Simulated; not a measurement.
## Charge state +1 of Na_i (8-fold void) in NaF (Fm-3m)

How does the lattice of NaF (Fm-3m) respond to Na_i (8-fold void) at charge +1, and which states lie at the filling edge? The model is a cell of 54 host atoms with 1 Na put in.

Calculated with an electronic-structure code; plane-wave PAW DFT, PBEsol, HSE06 and PBE0 form with 0.526 exact exchange; relaxation and single points of a defect supercell at fixed charge in a uniform background.

## (1) The structure

The cell holds 55 atoms: 28 Na and 27 F. Cell: a = 9.816 Å, b = 9.816 Å, c = 9.816 Å, α = 60.0°, β = 60.0°, γ = 60.0°. It derives from NaF (space group Fm-3m). Nearest the centre at fractional (0.250, 0.250, 0.917): Na55 at 0.00 Å, Na25 at 2.00 Å, F6 at 2.00 Å, Na29 at 2.00 Å, F12 at 2.00 Å, Na7 at 2.00 Å, Na19 at 2.00 Å, F24 at 2.00 Å. The cell carries charge +1.

As a file:

```xyz
55
Lattice="0.0000 6.9412 6.9412 6.9412 0.0000 6.9412 6.9412 6.9412 0.0000" Properties=species:S:1:pos:R:3 pbc="T T T"
Na    0.0000    0.0000    0.0000
F     2.3138    2.3138    2.3138
Na    2.3137    2.3137    0.0000
F     4.6275    4.6275    2.3138
Na    4.6275    4.6275    0.0000
F     6.9412    6.9412    2.3138
Na    2.3137    0.0000    2.3137
F     4.6275    2.3138    4.6275
Na    4.6274    2.3137    2.3137
F     6.9412    4.6275    4.6275
Na    6.9412    4.6275    2.3137
F     9.2550    6.9412    4.6275
Na    4.6275    0.0000    4.6275
F     6.9412    2.3138    6.9412
Na    6.9412    2.3137    4.6275
F     9.2550    4.6275    6.9412
Na    9.2550    4.6275    4.6275
F    11.5687    6.9412    6.9412
Na    0.0000    2.3137    2.3137
F     2.3138    4.6275    4.6275
Na    2.3137    4.6274    2.3137
F     4.6275    6.9412    4.6275
Na    4.6275    6.9412    2.3137
F     6.9412    9.2550    4.6275
Na    2.3137    2.3137    4.6274
F     4.6275    4.6275    6.9412
Na    4.6274    4.6274    4.6274
F     6.9412    6.9412    6.9412
Na    6.9412    6.9412    4.6274
F     9.2550    9.2550    6.9412
Na    4.6275    2.3137    6.9412
F     6.9412    4.6275    9.2550
Na    6.9412    4.6274    6.9412
F     9.2550    6.9412    9.2550
Na    9.2550    6.9412    6.9412
F    11.5687    9.2550    9.2550
Na    0.0000    4.6275    4.6275
F     2.3138    6.9412    6.9412
Na    2.3137    6.9412    4.6275
F     4.6275    9.2550    6.9412
Na    4.6275    9.2550    4.6275
F     6.9412   11.5687    6.9412
Na    2.3137    4.6275    6.9412
F     4.6275    6.9412    9.2550
Na    4.6274    6.9412    6.9412
F     6.9412    9.2550    9.2550
Na    6.9412    9.2550    6.9412
F     9.2550   11.5687    9.2550
Na    4.6275    4.6275    9.2550
F     6.9412    6.9412   11.5687
Na    6.9412    6.9412    9.2550
F     9.2550    9.2550   11.5687
Na    9.2550    9.2550    9.2550
F    11.5687   11.5687   11.5687
Na    8.0981    8.0981    3.4706
```

Screening for the image-charge correction: ε∞ = 1.90, ε0 = 5.29, computed on the host (DFPT, PBEsol).

The cell's shortest repeat is 9.8 Å.

## (2) Relaxation, PBEsol

Random displacements of about 0.05 Å break the site symmetry at the start, so that the relaxation can reach a distorted minimum if there is one. Forces are taken at one point at (¼, ¼, ¼). The cell holds 1 electron fewer than the neutral one, with a uniform background that keeps it neutral on the whole.

The input, qp1.relax/input.yaml:

```yaml
crystal:
  lattice:
    - [0.0, 2.31374787, 2.31374787]
    - [2.31374787, 0.0, 2.31374787]
    - [2.31374787, 2.31374787, 0.0]
  atoms:
    - { symbol: Na, position: [0.0, 0.0, 0.0] }
    - { symbol: F, position: [0.5, 0.5, 0.5] }
  supercell: [3, 3, 3]
  defects: [{ interstitial: { symbol: Na, position: [0.25, 0.25, 0.916667] } }]
total_charge: 1
basis:
  ecutwfc: 420
  xc_grid: 2
hamiltonian:
  xc: pbesol
kpoints:
  mp_grid: { grid: [1, 1, 1], shift: [0.25, 0.25, 0.25] }
scf:
  occupations: { method: fixed }
  max_iter: 100
output:
  forces: true
  charged_corrections:
    epsilon: 1.9
    static_epsilon: 5.29
    defect_position: [0.25, 0.25, 0.916667]
relax:
  f_tol: 0.02
  max_steps: 60
  random_displacement: { amplitude: 0.05, seed: 7743 }
checkpoint:
  write: "../qp1.relax.run"
  compress: false
  write_wavefunctions: true
  write_every: 100000
```

The run is started by

```console
> dft run input.yaml --threads 32 --pin off --max-ram 84787MiB --backend cuda --events-out ev --progress --plain --runs-dir out --max-vram 78GiB
```

Numbers of over 12 decimals in the logs are rounded to 6 here.

Output:

```text
[... repeated set-up lines and file paths are left out, and long positions are rounded to six places ...]
Engine: dft, aarch64-unknown-linux-gnu
Pseudopotentials: kind: paw
Pseudopotential: Na, paw, valence charge 9, recommended cutoff 420 eV (normal), Na.paw
Pseudopotential: F, paw, valence charge 7, recommended cutoff 420 eV (normal), F.paw
Functional definition: PBEsol
  exchange = pbesol_x
  correlation = pbesol_c
device memory: the entry about to start is reckoned to put 3.3 GiB on a device that reports 182.5 GiB free (of which the cap on the GPU budget leaves the run 78.0 GiB)
GPU FFT provider: cuFFT
GPU libraries: cuBLAS 13.8.1, cuFFT 12.4.0, cuSOLVER 12.3.2
GPU matrix products: emulated (plane waves: as basis.precision tells), large ones in fixed point in workspaces of 1.00 GiB
Crystal: 55 atoms, lattice volume = 668.870 Å³
Basis set: ecut = 420 eV, 13107 PW (Γ), exchange–correlation on 144×144×144 points (8 copies of the dense FFT grid, shifted against one another)
Bands: 275, of which v1, the nominal top of the filled ones, is band 220 counted from 1 (219 counted from 0)
Symmetry: 1 space group operations
k-points: 1
Non-local potential: Na, projectors of the file, l = 0: 3, l = 1: 2, l = 2: 1
Non-local potential: F, projectors of the file, l = 0: 2, l = 1: 2, l = 2: 1
PAW form: soft (Blöchl's): semilocal exchange-correlation on the pseudo side does not see the compensation charge
PAW frozen core: Na, regenerated for the run's functional, and the local potential with it (the file was generated under x = pbe(κ = 0.804, μ = 0.219515), c = pbe(β = 0.066725))
PAW frozen core: F, regenerated for the run's functional, and the local potential with it (the file was generated under x = pbe(κ = 0.804, μ = 0.219515), c = pbe(β = 0.066725))
PAW one-centre angular grid: Na, 110 points (default); XC on 64 Gauss nodes
PAW one-centre angular grid: F, 110 points (default); XC on 64 Gauss nodes
Initial density: superposition of atomic densities (neutral atoms scaled as one to the charged cell's electrons: chi_scale 0, normalization atom), corrected by the library's trained network
Initial wavefunctions: pseudopotential atomic-orbital guess
GPU buffer pool allocated for 373248 grid points (all kernels)
GPU transforms: local potential and band sums: pruned to the plane-wave sphere, on 72×72×72
Functional: x = pbesol(κ = 0.804, μ = 0.123457), c = pbesol(β = 0.046)
SCF iter   1: F=—  HF=-63008.644845 eV  |Δ(HF+E_count)|=         —  Δρ=3.22e-2  dr2=4.01e0  Hψ=916
preconditioner: auto → Resta (q_TF=auto, 2.544 Å⁻¹)  ε∞=2.4  [insulator: Δε(μ)=4.519 eV  Ē_g=23.479 eV  n_scr=168 (ndim 8)  ℏωp=28.1 eV  f_vac=0.114  ε∞_Penn≈2.4]
SCF iter   2: F=—  HF=-63007.945032 eV  |Δ(HF+E_count)|=   7.00e-1  Δρ=1.52e-2  dr2=8.73e-1  Hψ=488
SCF iter   3: F=—  HF=-63007.889448 eV  |Δ(HF+E_count)|=   5.56e-2  Δρ=6.05e-3  dr2=2.21e-1  Hψ=472
SCF iter   4: F=—  HF=-63007.892345 eV  |Δ(HF+E_count)|=   2.90e-3  Δρ=1.24e-3  dr2=9.34e-3  Hψ=418
SCF iter   5: F=—  HF=-63007.894772 eV  |Δ(HF+E_count)|=   2.43e-3  Δρ=6.62e-4  dr2=1.91e-3  Hψ=488
SCF iter   6: F=—  HF=-63007.894710 eV  |Δ(HF+E_count)|=   6.27e-5  Δρ=2.64e-4  dr2=3.06e-4  Hψ=419
SCF iter   7: F=—  HF=-63007.894691 eV  |Δ(HF+E_count)|=   1.85e-5  Δρ=4.92e-5  dr2=1.30e-5  Hψ=417
SCF iter   8: F=-63007.894705 eV  HF=-63007.894706 eV  |Δ(HF+E_count)|=   1.46e-5  Δρ=1.53e-5  dr2=1.00e-6  Hψ=719
SCF 1 converged in 8 iterations: F = -63007.894705 eV  dr2 = 1.00e-6
  greatest PAW one-centre occupation: 1.002 electrons in one spin orbital (limit 2), on the Na atom at site 54 (counted from 0), in its partial waves of l = 1
relax step   1: F+E_penalty+E_count = -63007.89470545 eV  Δ(F+E_penalty+E_count) = +0.000e0 eV  max|allowed force component| = 2.094e0 eV/Å  Δτ_max = 0.0000 Å  (8 SCF iters, dr2 threshold 1.00e-5 eV, accepted)
[... the SCF cycles and remarks between the steps are left out from here to the last step ...]
relax step   2: F+E_penalty+E_count = -63009.36954022 eV  Δ(F+E_penalty+E_count) = -1.475e0 eV  max|allowed force component| = 1.414e0 eV/Å  Δτ_max = 0.1007 Å  (6 SCF iters, dr2 threshold 1.00e-4 eV, accepted)
relax step   3: F+E_penalty+E_count = -63010.55663408 eV  Δ(F+E_penalty+E_count) = -1.187e0 eV  max|allowed force component| = 4.737e-1 eV/Å  Δτ_max = 0.2000 Å  (6 SCF iters, dr2 threshold 1.00e-4 eV, accepted)
relax step   4: F+E_penalty+E_count = -63010.75352367 eV  Δ(F+E_penalty+E_count) = -1.969e-1 eV  max|allowed force component| = 1.960e-2 eV/Å  Δτ_max = 0.1321 Å  (6 SCF iters, dr2 threshold 2.52e-5 eV, accepted)
iter 1 solved again at ethr=1.11e-9 eV; its pass at ethr=3.10e-3 eV (dr2=4.87e-6 eV) is discarded
SCF iter   1: F=—  HF=-63010.753160 eV  |Δ(HF+E_count)|=         —  Δρ=2.59e-5  dr2=4.91e-6  Hψ=671
SCF iter   2: F=—  HF=-63010.753524 eV  |Δ(HF+E_count)|=   3.64e-4  Δρ=1.48e-5  dr2=1.95e-6  Hψ=445
SCF iter   3: F=—  HF=-63010.753525 eV  |Δ(HF+E_count)|=   6.53e-7  Δρ=1.02e-5  dr2=6.50e-7  Hψ=417
SCF iter   4: F=-63010.753525 eV  HF=-63010.753525 eV  |Δ(HF+E_count)|=   8.53e-8  Δρ=2.75e-6  dr2=2.74e-8  Hψ=906
SCF 5 converged in 4 iterations: F = -63010.753525 eV  dr2 = 2.74e-8
relax step   5: F+E_penalty+E_count = -63010.75352463 eV  Δ(F+E_penalty+E_count) = -9.552e-7 eV  max|allowed force component| = 1.954e-2 eV/Å  Δτ_max = 0.0000 Å  (4 SCF iters, accepted)
NSCF: frozen V_eff on 1 k-points
the band table was solved once a step of the walk had ended and its energy, with any forces and stress, was formed, with the checks that follow a solve (1226 applications of the Hamiltonian). They found nothing against the state; [...]
SCF converged after 4 iterations
Free energy (F): -63010.753525 eV
Harris-Foulkes:  -63010.753525 eV  (|F-HF|=1.26e-8)
Internal energy: -63010.753525 eV  (E = F + TS)
E sigma→0 (E₀):  -63010.753525 eV
Fermi energy:    1.223726 eV
--- Per-component energies (eV) ---
  E_band       = -6394.139120
  E_kinetic    = 8991.920863
  E_local      = -46583.930384  (includes V_loc(G=0)·N_el)
  E_nonlocal   = 5241.976268
  E_hartree    = 16489.894472
  E_xc         = -3223.707158
  E_vxc        = -4161.947886  (∫ρ·V_xc dr)
  E_paw        = -12322.958270  (= ΣΔE_a)
  E_vpaw       = -2862.001278  (= ΣTr[D̂ρ^β])
  E_aug_tail   = 0.053867  (compensation charges beyond the density's cutoff)
  E_ewald      = -31606.680559
  E_core_change = 2.677377  (= ΣΔE_core)
  E_smearing   = -0.000000  (= −TS)
  E_closure    = 0.000000  (closes the sum)
  E_deformation_potential = 13.333939  (in the stress; not in F)
  Σ components = -63010.753525   (vs F -63010.753525, Δ=0.00e0)
--- Forces (eV/Å), atoms counted from 1 ---
  atom   1  Na     0.00075822     0.00031113     0.00116287
  atom   2  F      0.01369725     0.01090751    -0.01299928
  [... 3 atoms left out ...]
  atom   6  F     -0.01920935    -0.01953765    -0.01757536
  [... 49 more lines of this table ...]
  max |Σ_I F_I| component: 8.46e-6 eV/Å
--- Charged-cell corrections in eV (Makov–Payne, q = +1.000 e, ε = 5.290) ---
  F (periodic)     = -63010.753525  (uncorrected; the corrections below are reported, never added to it)
  E_corr1          = +0.449495  (monopole, q²α_M/2εL)
  F Makov-Payne    = -63010.304029  (F + E_corr1; no measured alignment; for a localised charge, not one spread in a band: unchecked)
  no potential alignment in this run, which stands beside a crystal: run the host's input off dft write-host-input, and read the two finished runs by dft place-levels (neither reads a slab, a wire or a sheet, whose cell leaves a vacuum)
--- Band table (eV) ---
  k-point 0: bands = ["-46.9214", "-46.2912", "-46.2845", "-46.2758", "-46.2716", "-45.5260", "-45.5222", "-45.5214", "-45.5207", [... rest cut ...]
--- Relaxed structure (5 steps of the walk, 5 accepted, 0 SCFs on fresh bases) ---
  F+E_penalty+E_count = -63010.75352463 eV   max|allowed force component| = 1.954e-2 eV/Å
  atoms:
    - { symbol: Na, position: [-0.003229, -0.002984, 0.001320] }
    - { symbol: F, position: [0.164490, 0.164386, 0.172430] }
    [... 3 atoms left out ...]
    - { symbol: F, position: [0.164700, 0.165096, 0.832415] }
  [... 49 more lines of this table ...]
```

Wall time 2.4 s (1 × NVIDIA GB200 with 32 threads of Arm Neoverse V2, shared host); peak memory 1.3 GiB.

The steps of the relaxation:

```tsv
step	energy less that of the first step (eV)	largest force component (eV/Å)
1	0.0000	2.0942
2	-1.4748	1.4139
3	-2.6619	0.4737
4	-2.8588	0.0196
5	-2.8588	0.0195
```

The atoms that moved most (Å, from the sites as typed, ahead of the random displacement, the mean shift of all atoms taken out):

```tsv
atom	dx	dy	dz	length
Na25	0.224	0.228	0.226	0.391
Na7	0.220	-0.227	-0.224	0.387
Na29	-0.222	-0.220	0.220	0.382
Na19	-0.222	0.219	-0.221	0.382
F2	0.025	0.027	-0.025	0.044
F12	0.025	-0.025	0.025	0.043
Na17	0.010	-0.039	0.012	0.042
Na21	0.010	0.038	-0.012	0.042
```

The largest force component ends at 0.0195 eV/Å, within the tolerance of 0.02 eV/Å. The energy fell by 2.86 eV, counted from the randomly displaced start.

Neighbours of Na55 at the end:

```tsv
atom	distance (Å)
F2	2.041
F12	2.041
F24	2.043
F6	2.044
Na25	2.385
Na7	2.388
Na19	2.391
Na29	2.393
```

## (3) Relaxing the atoms, HSE06

A change of functional changes the forces, most of all where a carrier localises, so the structure is relaxed again under HSE06.

The sampling is now the zone centre alone.

The input, qp1.hrelax/input.yaml:

```yaml
crystal:
  checkpoint: "../qp1.relax.run"
  host: checkpoint
total_charge: 1
basis:
  ecutwfc: 420
  xc_grid: 2
hamiltonian:
  xc: hse06
kpoints:
  mp_grid: { grid: [1, 1, 1] }
scf:
  occupations: { method: fixed }
  max_iter: 100
output:
  forces: true
  charged_corrections:
    epsilon: 1.9
    static_epsilon: 5.29
    defect_position: [0.25, 0.25, 0.916667]
relax:
  f_tol: 0.03
  max_steps: 40
  escape_saddle: false
checkpoint:
  read: "../qp1.relax.run"
  write: "../qp1.hrelax.run"
  compress: false
  write_wavefunctions: true
  write_every: 100000
```

Output:

```text
[...]
Warning: checkpoint.read: hamiltonian.xc differs: saved pbesol, current hse06; the SCF iterates under this deck's functional from the saved state
crystal.checkpoint: the structure is that of <dir>, a `relax` run, at its step 5: its result, under pbesol at a charge of 1 e; 55 atoms read, 0 with a starting moment; this deck's functional is hse06; crystal.structure_sha256 for this input is
exact exchange: scf.exx.singularity resolves to wigner_seitz, which cuts the screened interaction at the faces of the exchange supercell's Wigner-Seitz cell, so that each pair interacts once, at the shortest of its separations (the periodic images that this [...]
[...]
davidson cushion auto → on  (no smearing: the cushion is to keep the highest requested band from converging to the state above it; pin scf.eigensolver.cushion to override)
[...]
GPU FFT provider: cuFFT
GPU libraries: cuBLAS 13.8.1, cuFFT 12.4.0, cuSOLVER 12.3.2
[...]
Crystal: 55 atoms, lattice volume = 668.870 Å³
Basis set: ecut = 420 eV, 13107 PW (Γ), exchange–correlation on 144×144×144 points (8 copies of the dense FFT grid, shifted against one another)
Bands: 275, of which v1, the nominal top of the filled ones, is band 220 counted from 1 (219 counted from 0)
Symmetry: 1 space group operations
[...]
k-points: 1
[...]
GPU buffer pool allocated for 373248 grid points (all kernels)
[...]
SCF iter   7: F=-63520.484347 eV  HF=-63520.484347 eV  |Δ(HF+E_count)|=   4.16e-7  Δρ=2.36e-6  dr2=1.48e-8  Hψ=892
SCF 1 converged in 7 iterations: F = -63520.484347 eV  dr2 = 1.48e-8
[...]
Exchange kernel: α = 0.2500, screened, ω = 0.2079 Å⁻¹, Wigner–Seitz truncation, v(0) = 847.1960 eV·Å³, q-mesh 1×1×1, nearest image of the exchange supercell L = 9.82 Å, pair-density grid 40×40×40, without the augmentation charges, whose exchange is taken in [...]
Frozen-core exchange: fock
[...]
SCF iter   7: F=-63521.170309 eV  HF=-63521.170314 eV  |Δ(HF+E_count)|=   1.63e-4  Δρ=3.53e-5  dr2=1.63e-5  Hψ=890
SCF 2 stopped early in 7 iterations: F = -63521.170309 eV  dr2 = 1.63e-5
  Residual-converged pass: ⟨swp⟩=3.0  Hψ=664  notcnv=0  max |occ|·‖R‖ = 5.5e-6 eV (tolerance 6.7e-6 eV)  dr2=1.63e-5  dr2_onsite=3.91e-7  max |Δocc| = 0.0e0
hybrid outer 1: dexx = +9.130e-2 eV, tail = 1.69e-4 eV
SCF iter   1: F=—  HF=-63521.170287 eV  |Δ(HF+E_count)|=         —  Δρ=8.54e-5  dr2=3.25e-5  Hψ=690
[...]
SCF iter   4: F=-63521.170277 eV  HF=-63521.170277 eV  |Δ(HF+E_count)|=   5.21e-8  Δρ=2.30e-6  dr2=2.29e-8  Hψ=861
SCF 3 converged in 4 iterations: F = -63521.170277 eV  dr2 = 2.29e-8
[...]
hybrid outer 2: dexx = +1.796e-6 eV, tail = 8.19e-8 eV, Δε = 2.68e-3 eV (about 6.46e-5 eV left of the loop's levels), ΔF = 4.15e-4 eV/Å (tail 1.59e-4)
relax step   1: F+E_penalty+E_count = -63521.17027773 eV  Δ(F+E_penalty+E_count) = +0.000e0 eV  max|allowed force component| = 1.325e-2 eV/Å  Δτ_max = 0.0000 Å  (18 SCF iters, accepted)
hybrid SCF converged: 2 outer / 11 inner (+7 warm-up), last move |dexx| = 1.80e-6 eV, tail = 8.19e-8 eV
Stability not checked: this state was not tested for a lower state beside it, because the functional holds exact exchange (a hybrid, or Hartree-Fock), whose exchange loop this test does not read (fock_operator; see scf.lower_state_search)
Free energy (F): -63521.170278 eV
[...]
Internal energy: -63521.170278 eV  (E = F + TS)
E sigma→0 (E₀):  -63521.170278 eV
Fermi energy:    -0.352757 eV
[...]
--- Forces (eV/Å), atoms counted from 1 ---
  atom   1  Na    -0.00273368    -0.00310651    -0.00607553
  atom   2  F     -0.00458308    -0.00771652     0.00555444
  [... 3 atoms left out ...]
  atom   6  F      0.00045738    -0.00002712     0.00198581
  [... 49 more lines of this table ...]
  max |Σ_I F_I| component: 4.50e-4 eV/Å
--- Charged-cell corrections in eV (Makov–Payne, q = +1.000 e, ε = 5.290) ---
[...]
E_corr1          = +0.449495  (monopole, q²α_M/2εL)
[...]
--- Band table (eV) ---
[...]
guard bands above this table: 25 of the run's 275 bands. The solve was not asked for them (output.publish_guard_bands: true or output.eigenvalues: true publishes all)
--- Relaxed structure (1 steps of the walk, 1 accepted, 0 SCFs on fresh bases) ---
  F+E_penalty+E_count = -63521.17027773 eV   max|allowed force component| = 1.325e-2 eV/Å
  atoms:
    - { symbol: Na, position: [-0.003229, -0.002984, 0.001320] }
    - { symbol: F, position: [0.164490, 0.164386, 0.172430] }
    [... 3 atoms left out ...]
    - { symbol: F, position: [0.164700, 0.165096, 0.832415] }
  [... 49 more lines of this table ...]
```

Wall time 2.8 s (1 × NVIDIA GB200 with 32 threads); peak memory 1.4 GiB; 8.6 s of CPU time.

Hardly anything moved in the relaxation; the energy changed by under 0.2 meV an atom.

The largest force component ends at 0.0132 eV/Å, within the tolerance of 0.03 eV/Å.

(Part 1 of 2 ends here.)

[Logs are printed without paths, hosts, clocks, repeated set-up lines and the standing remarks that a program may print on its own settings, such as how far it seeks lower states.]

[Hosts, paths, dates, database ids (printed as entryN), source tags and the programs' standing remarks are cut or masked in the printed files.]

[A defect's name tells the site on which it was built; relaxed atoms can leave that site.]

[For some hosts the program warned that the k-mesh of the response run may be too coarse for force constants and the static dielectric constant; such warnings are not shown here.]
